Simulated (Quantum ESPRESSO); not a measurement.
# MgTe (P6_3mc): phonons against volume, part 2 of 9

Which modes of MgTe drive its thermal expansion?

Quantum ESPRESSO 7.5; DFT PBE, scalar-relativistic, plane waves, SSSP efficiency pseudopotentials.

So far. Step 2 (A first coarse run): The start is under 2.3 GPa at this level and looks like an insulator or semiconductor on this mesh.

### Step 3. Finding the static equilibrium

Phonons are second derivatives about a minimum, so cell and atoms are relaxed first, inside the symmetry of the start.

The input, relax.in:

```
&CONTROL
  calculation   = 'vc-relax'
  prefix        = 'x'
  outdir        = './tmp'
  pseudo_dir    = './pseudo'
  tprnfor       = .true.
  tstress       = .true.
  forc_conv_thr = 2.0d-05
  etot_conv_thr = 1.0d-07
  nstep         = 40
/
&SYSTEM
  ibrav       = 0
  nat         = 4
  ntyp        = 2
  ecutwfc     = 60.0
  ecutrho     = 480.0
  occupations = 'fixed'
  nbnd        = 10
/
&ELECTRONS
  conv_thr         = 1.0d-11
  mixing_beta      = 0.7
  electron_maxstep = 100
/
&IONS
/
&CELL
  press_conv_thr = 0.1
/
ATOMIC_SPECIES
 Mg     24.3050  Mg.upf
 Te    127.6000  Te.upf
CELL_PARAMETERS angstrom
     4.520000000    0.000000000    0.000000000
    -2.260000000    3.914434825    0.000000000
     0.000000000    0.000000000    7.330000000
ATOMIC_POSITIONS crystal
 Mg     0.333333333   0.666666667   0.000000000
 Mg     0.666666667   0.333333333   0.500000000
 Te     0.333333333   0.666666667   0.385000000
 Te     0.666666667   0.333333333   0.885000000
K_POINTS automatic
 6 6 4 0 0 0
```

Started as:

```bash
OMP_NUM_THREADS=1 mpirun -n 8 pw.x -nk 8 -in relax.in > relax.out
```

The program printed:

```text
[banner, memory and clock lines left out]
Program PWSCF v.7.5

     file Mg.upf: wavefunction(s)  3S renormalized
     Message from routine setup:
     using ibrav=0 with symmetry is DISCOURAGED, use correct ibrav instead

     G-vector sticks info

     bravais-lattice index     =            0
     lattice parameter (alat)  =       8.5416  a.u.
     unit-cell volume          =     875.2015 (a.u.)^3
     number of atoms/cell      =            4
     number of atomic types    =            2
     number of electrons       =        16.00
     number of Kohn-Sham states=           10
     kinetic-energy cutoff     =      60.0000  Ry
     charge density cutoff     =     480.0000  Ry
     scf convergence threshold =      1.0E-11
     mixing beta               =       0.7000
     number of iterations used =            8  plain     mixing
     energy convergence thresh.=      1.0E-07
     force convergence thresh. =      2.0E-05
     press convergence thresh. =      1.0E-01
     Exchange-correlation= SLA  PW   PBE  PBE
                           (   1   4   3   4   0   0   0)
     nstep                     =           40

     celldm(1)=   8.541562  celldm(2)=   0.000000  celldm(3)=   0.000000
     celldm(4)=   0.000000  celldm(5)=   0.000000  celldm(6)=   0.000000

     crystal axes: (cart. coord. in units of alat)
               a(1) = (   1.000000   0.000000   0.000000 )
               a(2) = (  -0.500000   0.866025   0.000000 )
               a(3) = (   0.000000   0.000000   1.621681 )

     reciprocal axes: (cart. coord. in units 2 pi/alat)
               b(1) = (  1.000000  0.577350 -0.000000 )
               b(2) = (  0.000000  1.154701  0.000000 )
               b(3) = (  0.000000 -0.000000  0.616644 )

     PseudoPot. # 1 for Mg read from file:
     ./pseudo/Mg.upf
     Pseudo is Projector augmented-wave + core cor, Zval =  2.0
     Shape of augmentation charge: PSQ
     Using radial grid of 1129 points,  4 beta functions with:
                l(1) =   0
                l(2) =   0
                l(3) =   1
                l(4) =   1
     Q(r) pseudized with 0 coefficients

     PseudoPot. # 2 for Te read from file:
     ./pseudo/Te.upf
     Pseudo is Ultrasoft + core correction, Zval =  6.0
     Using radial grid of  891 points,  5 beta functions with:
                l(1) =   0
                l(2) =   0
                l(3) =   1
                l(4) =   1
                l(5) =   2
     Q(r) pseudized with  6 coefficients,  rinner =    1.800   1.800   1.800
                                                       1.800   1.800

     atomic species   valence    mass     pseudopotential
     Mg                2.00    24.30500     Mg( 1.00)
     Te                6.00   127.60000     Te( 1.00)

     12 Sym. Ops. (no inversion) found ( 6 have fractional translation)

   Cartesian axes

     site n.     atom                  positions (alat units)
         1        Mg     tau(   1) = (  -0.0000000   0.5773503   0.0000000  )
         2        Mg     tau(   2) = (   0.5000000   0.2886751   0.8108407  )
         3        Te     tau(   3) = (  -0.0000000   0.5773503   0.6243473  )
         4        Te     tau(   4) = (   0.5000000   0.2886751   1.4351881  )

     number of k points=    21
                       cart. coord. in units 2pi/alat
        k(    1) = (   0.0000000   0.0000000   0.0000000), wk =   0.0138889
        k(    2) = (   0.0000000   0.0000000   0.1541610), wk =   0.0277778
        k(    3) = (   0.0000000   0.0000000  -0.3083220), wk =   0.0138889
        k(    4) = (   0.0000000   0.1924501   0.0000000), wk =   0.0833333
        k(    5) = (   0.0000000   0.1924501   0.1541610), wk =   0.1666667
        k(    6) = (   0.0000000   0.1924501  -0.3083220), wk =   0.0833333
        k(    7) = (   0.0000000   0.3849002   0.0000000), wk =   0.0833333
        k(    8) = (   0.0000000   0.3849002   0.1541610), wk =   0.1666667
        k(    9) = (   0.0000000   0.3849002  -0.3083220), wk =   0.0833333
        k(   10) = (   0.0000000  -0.5773503   0.0000000), wk =   0.0416667
        k(   11) = (   0.0000000  -0.5773503   0.1541610), wk =   0.0833333
        k(   12) = (   0.0000000  -0.5773503  -0.3083220), wk =   0.0416667
        k(   13) = (   0.1666667   0.2886751   0.0000000), wk =   0.0833333
        k(   14) = (   0.1666667   0.2886751   0.1541610), wk =   0.1666667
        k(   15) = (   0.1666667   0.2886751  -0.3083220), wk =   0.0833333
        k(   16) = (   0.1666667   0.4811252   0.0000000), wk =   0.1666667
[...]
Dense  grid:   155503 G-vectors     FFT dimensions: (  60,  60, 100)

     Smooth grid:    54909 G-vectors     FFT dimensions: (  45,  45,  72)

     Initial potential from superposition of free atoms

     starting charge      15.9977, renormalised to      16.0000
     Starting wfcs are   16 randomized atomic wfcs
     Checking if some PAW data can be deallocated...

     per-process dynamical memory:    94.5 Mb

     Self-consistent Calculation

     iteration #  1     ecut=    60.00 Ry     beta= 0.70
     Davidson diagonalization with overlap
     ethr =  1.00E-02,  avg # of iterations =  2.7

     Threshold (ethr) on eigenvalues was too large:
     Diagonalizing with lowered threshold

     Davidson diagonalization with overlap
     ethr =  7.01E-04,  avg # of iterations =  1.7

     total energy              =    -120.46016479 Ry
     estimated scf accuracy    <       0.10609721 Ry

     iteration #  2     ecut=    60.00 Ry     beta= 0.70
     Davidson diagonalization with overlap
     ethr =  6.63E-04,  avg # of iterations =  2.0

     total energy              =    -120.48514539 Ry
     estimated scf accuracy    <       0.00998374 Ry

     iteration #  3     ecut=    60.00 Ry     beta= 0.70
     Davidson diagonalization with overlap
     ethr =  6.24E-05,  avg # of iterations =  4.8

     total energy              =    -120.48649341 Ry
     estimated scf accuracy    <       0.00062381 Ry

     iteration #  4     ecut=    60.00 Ry     beta= 0.70
     Davidson diagonalization with overlap
     ethr =  3.90E-06,  avg # of iterations =  6.8

     total energy              =    -120.48679948 Ry
     estimated scf accuracy    <       0.00018056 Ry

     iteration #  5     ecut=    60.00 Ry     beta= 0.70
     Davidson diagonalization with overlap
     ethr =  1.13E-06,  avg # of iterations =  5.0

     total energy              =    -120.48689019 Ry
     estimated scf accuracy    <       0.00001716 Ry

     iteration #  6     ecut=    60.00 Ry     beta= 0.70
     Davidson diagonalization with overlap
     ethr =  1.07E-07,  avg # of iterations =  4.0

[...]
l(1) =   0
                l(2) =   0
                l(3) =   1
                l(4) =   1
     Q(r) pseudized with 0 coefficients

     PseudoPot. # 2 for Te read from file:
     ./pseudo/Te.upf
     Pseudo is Ultrasoft + core correction, Zval =  6.0
     Using radial grid of  891 points,  5 beta functions with:
                l(1) =   0
                l(2) =   0
                l(3) =   1
                l(4) =   1
                l(5) =   2
     Q(r) pseudized with  6 coefficients,  rinner =    1.800   1.800   1.800
[...]
atomic species   valence    mass     pseudopotential
     Mg                2.00    24.30500     Mg( 1.00)
     Te                6.00   127.60000     Te( 1.00)

     12 Sym. Ops. (no inversion) found ( 6 have fractional translation)

   Cartesian axes

     site n.     atom                  positions (alat units)
         1        Mg     tau(   1) = (  -0.0000000   0.5882650   0.0070987  )
         2        Mg     tau(   2) = (   0.5094525   0.2941325   0.8361299  )
         3        Te     tau(   3) = (  -0.0000000   0.5882650   0.6312553  )
         4        Te     tau(   4) = (   0.5094525   0.2941325   1.4602865  )

     number of k points=    21
                       cart. coord. in units 2pi/alat
[...]
k(   14) = (   0.1635743   0.2833190   0.1507784), wk =   0.1666667
        k(   15) = (   0.1635743   0.2833190  -0.3015568), wk =   0.0833333
        k(   16) = (   0.1635743   0.4721984   0.0000000), wk =   0.1666667
        k(   17) = (   0.1635743   0.4721984   0.1507784), wk =   0.3333333
        k(   18) = (   0.1635743   0.4721984  -0.3015568), wk =   0.1666667
        k(   19) = (   0.3271486   0.5666380   0.0000000), wk =   0.0277778
        k(   20) = (   0.3271486   0.5666380   0.1507784), wk =   0.0555556
        k(   21) = (   0.3271486   0.5666380  -0.3015568), wk =   0.0277778

     Dense  grid:   164973 G-vectors     FFT dimensions: (  64,  64, 100)

     Smooth grid:    58233 G-vectors     FFT dimensions: (  45,  45,  72)

     Initial potential from superposition of free atoms

     starting charge      15.9977, renormalised to      16.0000
     Starting wfcs are   16 randomized atomic wfcs
     Checking if some PAW data can be deallocated...

     per-process dynamical memory:   101.7 Mb

     Self-consistent Calculation

[...]
total energy              =    -120.49196631 Ry
[...]
iteration #  9     ecut=    60.00 Ry     beta= 0.70
     Davidson diagonalization with overlap
     ethr =  2.80E-09,  avg # of iterations =  1.0

     total energy              =    -120.49196628 Ry
     estimated scf accuracy    <       0.00000019 Ry

     iteration # 10     ecut=    60.00 Ry     beta= 0.70
     Davidson diagonalization with overlap
     ethr =  1.17E-09,  avg # of iterations =  1.2

     total energy              =    -120.49196625 Ry
     estimated scf accuracy    <       0.00000006 Ry

     iteration # 11     ecut=    60.00 Ry     beta= 0.70
     Davidson diagonalization with overlap
     ethr =  3.92E-10,  avg # of iterations =  3.2

     total energy              =    -120.49196628 Ry
     estimated scf accuracy    <          4.3E-10 Ry

     iteration # 12     ecut=    60.00 Ry     beta= 0.70
     Davidson diagonalization with overlap
     ethr =  2.69E-12,  avg # of iterations = 11.5

     total energy              =    -120.49196628 Ry
     estimated scf accuracy    <          1.4E-09 Ry

     iteration # 13     ecut=    60.00 Ry     beta= 0.70
     Davidson diagonalization with overlap
     ethr =  2.69E-12,  avg # of iterations =  2.0

     total energy              =    -120.49196628 Ry
     estimated scf accuracy    <          6.9E-12 Ry

     iteration # 14     ecut=    60.00 Ry     beta= 0.70
     Davidson diagonalization with overlap
     ethr =  1.00E-13,  avg # of iterations =  5.2

     total energy              =    -120.49196628 Ry
     estimated scf accuracy    <          8.4E-11 Ry

     iteration # 15     ecut=    60.00 Ry     beta= 0.70
     Davidson diagonalization with overlap
     ethr =  1.00E-13,  avg # of iterations =  2.2

     total energy              =    -120.49196628 Ry
     estimated scf accuracy    <          6.3E-13 Ry

     iteration # 16     ecut=    60.00 Ry     beta= 0.70
     Davidson diagonalization with overlap
     ethr =  1.00E-13,  avg # of iterations =  1.0

     End of self-consistent calculation

[...]
k =-0.0000-0.0000 0.1508 (  7313 PWs)   bands (ev):

[...]
k = 0.0000 0.0000-0.3016 (  7234 PWs)   bands (ev):

[...]
k = 0.0000 0.1889-0.3016 (  7282 PWs)   bands (ev):

[...]
k = 0.0000 0.3778 0.0000 (  7292 PWs)   bands (ev):

[...]
k = 0.0000 0.3778 0.1508 (  7290 PWs)   bands (ev):

[...]
k = 0.0000 0.3778-0.3016 (  7276 PWs)   bands (ev):

[...]
k =-0.0000-0.5666-0.0000 (  7268 PWs)   bands (ev):

[...]
k =-0.0000-0.5666 0.1508 (  7302 PWs)   bands (ev):

[...]
k =-0.0000-0.5666-0.3016 (  7276 PWs)   bands (ev):

[...]
k = 0.1636 0.2833 0.0000 (  7275 PWs)   bands (ev):

[...]
k = 0.1636 0.2833 0.1508 (  7290 PWs)   bands (ev):

    -7.6687  -7.3760  -0.5781   0.0390   0.5579   1.0272   1.5055   1.7344
     5.9911   6.5153

          k = 0.1636 0.2833-0.3016 (  7296 PWs)   bands (ev):

    -7.5276  -7.5276  -0.3435  -0.3435   1.1146   1.1146   1.3633   1.3633
     6.2540   6.2540

          k = 0.1636 0.4722 0.0000 (  7286 PWs)   bands (ev):

    -7.4760  -7.2636  -0.6626  -0.3232   0.2214   0.5428   1.2213   1.2764
     6.0565   6.3171

          k = 0.1636 0.4722 0.1508 (  7298 PWs)   bands (ev):

    -7.4447  -7.2944  -0.7950  -0.5391   0.4492   0.7966   1.0948   1.4915
     5.7841   6.4183

          k = 0.1636 0.4722-0.3016 (  7296 PWs)   bands (ev):

    -7.3693  -7.3693  -0.7972  -0.7972   0.7369   0.7369   1.4270   1.4270
     5.8123   5.8123

          k = 0.3271 0.5666 0.0000 (  7293 PWs)   bands (ev):

    -7.3187  -7.3187  -0.3903  -0.3903  -0.1462   0.7633   0.7633   0.8065
     5.6685   7.6874

          k = 0.3271 0.5666 0.1508 (  7272 PWs)   bands (ev):

    -7.3166  -7.3166  -0.6092  -0.6092  -0.0375   0.6234   1.1574   1.1574
     6.1336   6.6392

          k = 0.3271 0.5666-0.3016 (  7302 PWs)   bands (ev):

    -7.3144  -7.3144  -0.7634  -0.7634   0.2584   0.2584   1.5187   1.5187
     5.9585   5.9585

     highest occupied, lowest unoccupied level (ev):     2.1230    4.5025

!    total energy              =    -120.49196628 Ry
     estimated scf accuracy    <          6.2E-14 Ry

     The total energy is the sum of the following terms:
     one-electron contribution =       2.54665838 Ry
     hartree contribution      =       4.63866763 Ry
     xc contribution           =     -32.17673709 Ry
     ewald contribution        =     -32.93422676 Ry
     one-center paw contrib.   =     -62.56632844 Ry

     convergence has been achieved in  16 iterations

     Forces acting on atoms (cartesian axes, Ry/au):

     atom    1 type  1   force =     0.00000000    0.00000000   -0.00000123
     atom    2 type  1   force =     0.00000000    0.00000000   -0.00000123
     atom    3 type  2   force =    -0.00000000    0.00000000    0.00000123
     atom    4 type  2   force =    -0.00000000   -0.00000000    0.00000123

     Total force =     0.000002     Total SCF correction =     0.000000

     Computing stress (Cartesian axis) and pressure

          total   stress  (Ry/bohr**3)                   (kbar)     P=        0.00
   0.00000002  -0.00000000  -0.00000000            0.00       -0.00       -0.00
  -0.00000000   0.00000002  -0.00000000           -0.00        0.00       -0.00
  -0.00000000  -0.00000000   0.00000005           -0.00       -0.00        0.01

     XML data file, charge density, pseudopotentials, collected wavefunctions
```

The job ended after 95 s (8 MPI ranks of Arm Neoverse V2, shared host; 13 min of CPU time).

Relaxation path:

| step | energy less that of the first step (eV) | largest force (eV/Å) | volume (Å³) |
| --- | --- | --- | --- |
| 1 | 0.0000 | 0.2368 | 129.69 |
| 2 | -0.0258 | 0.1800 | 131.25 |
| 3 | -0.0469 | 0.1216 | 133.03 |
| 4 | -0.0647 | 0.0410 | 135.80 |
| 5 | -0.0676 | 0.0025 | 137.42 |
| 6 | -0.0678 | 0.0024 | 137.61 |
| 7 | -0.0680 | 0.0061 | 137.78 |
| 8 | -0.0683 | 0.0136 | 137.93 |
| 9 | -0.0685 | 0.0232 | 138.00 |
| 10 | -0.0686 | 0.0245 | 137.93 |
| 11 | -0.0688 | 0.0191 | 137.74 |
| 12 | -0.0689 | 0.0094 | 137.63 |
| 13 | -0.0689 | 0.0016 | 137.63 |
| 14 | -0.0689 | 0.0000 | 137.65 |
| 15 | -0.0689 | 0.0000 | 137.66 |
| 16 | -0.0690 | 0.0000 | 137.66 |

| conventional cell, symmetrised | before | after | change |
| --- | --- | --- | --- |
| a (Å) | 4.520 | 4.605 | +1.9 % |
| b (Å) | 4.520 | 4.605 | +1.9 % |
| c (Å) | 7.330 | 7.494 | +2.2 % |
| volume (Å³/atom) | 32.42 | 34.42 | +6.1 % |

The atoms that moved most (Å, as changes of fractional coordinates times the final cell):

| atom | dx | dy | dz | length |
| --- | --- | --- | --- | --- |
| Te4 | 0.000 | 0.000 | -0.032 | 0.032 |
| Mg2 | 0.000 | 0.000 | 0.032 | 0.032 |
| Mg1 | 0.000 | 0.000 | 0.032 | 0.032 |
| Te3 | 0.000 | 0.000 | -0.032 | 0.032 |

This step gave:

* volume per atom: 34.42 Å³
* pressure: 3.33e-4 GPa
* gap on the k-mesh: 2.380 eV

After the last step pw.x solved the final cell once more on a basis chosen for it, which moves the energy without moving the atoms.

(Part 2 of 9 ends here.)

[Logs are printed without paths, hosts, clocks, repeated set-up lines and the standing remarks that a program may print on its own settings, such as how far it seeks lower states.]

[Hosts, paths, dates, database ids (printed as entryN), source tags and the programs' standing remarks are cut or masked in the printed files.]

[A step with changed settings may run another functional than the one named; its input shows which.]

[Of the runs on displaced cells, only some may be shown.]
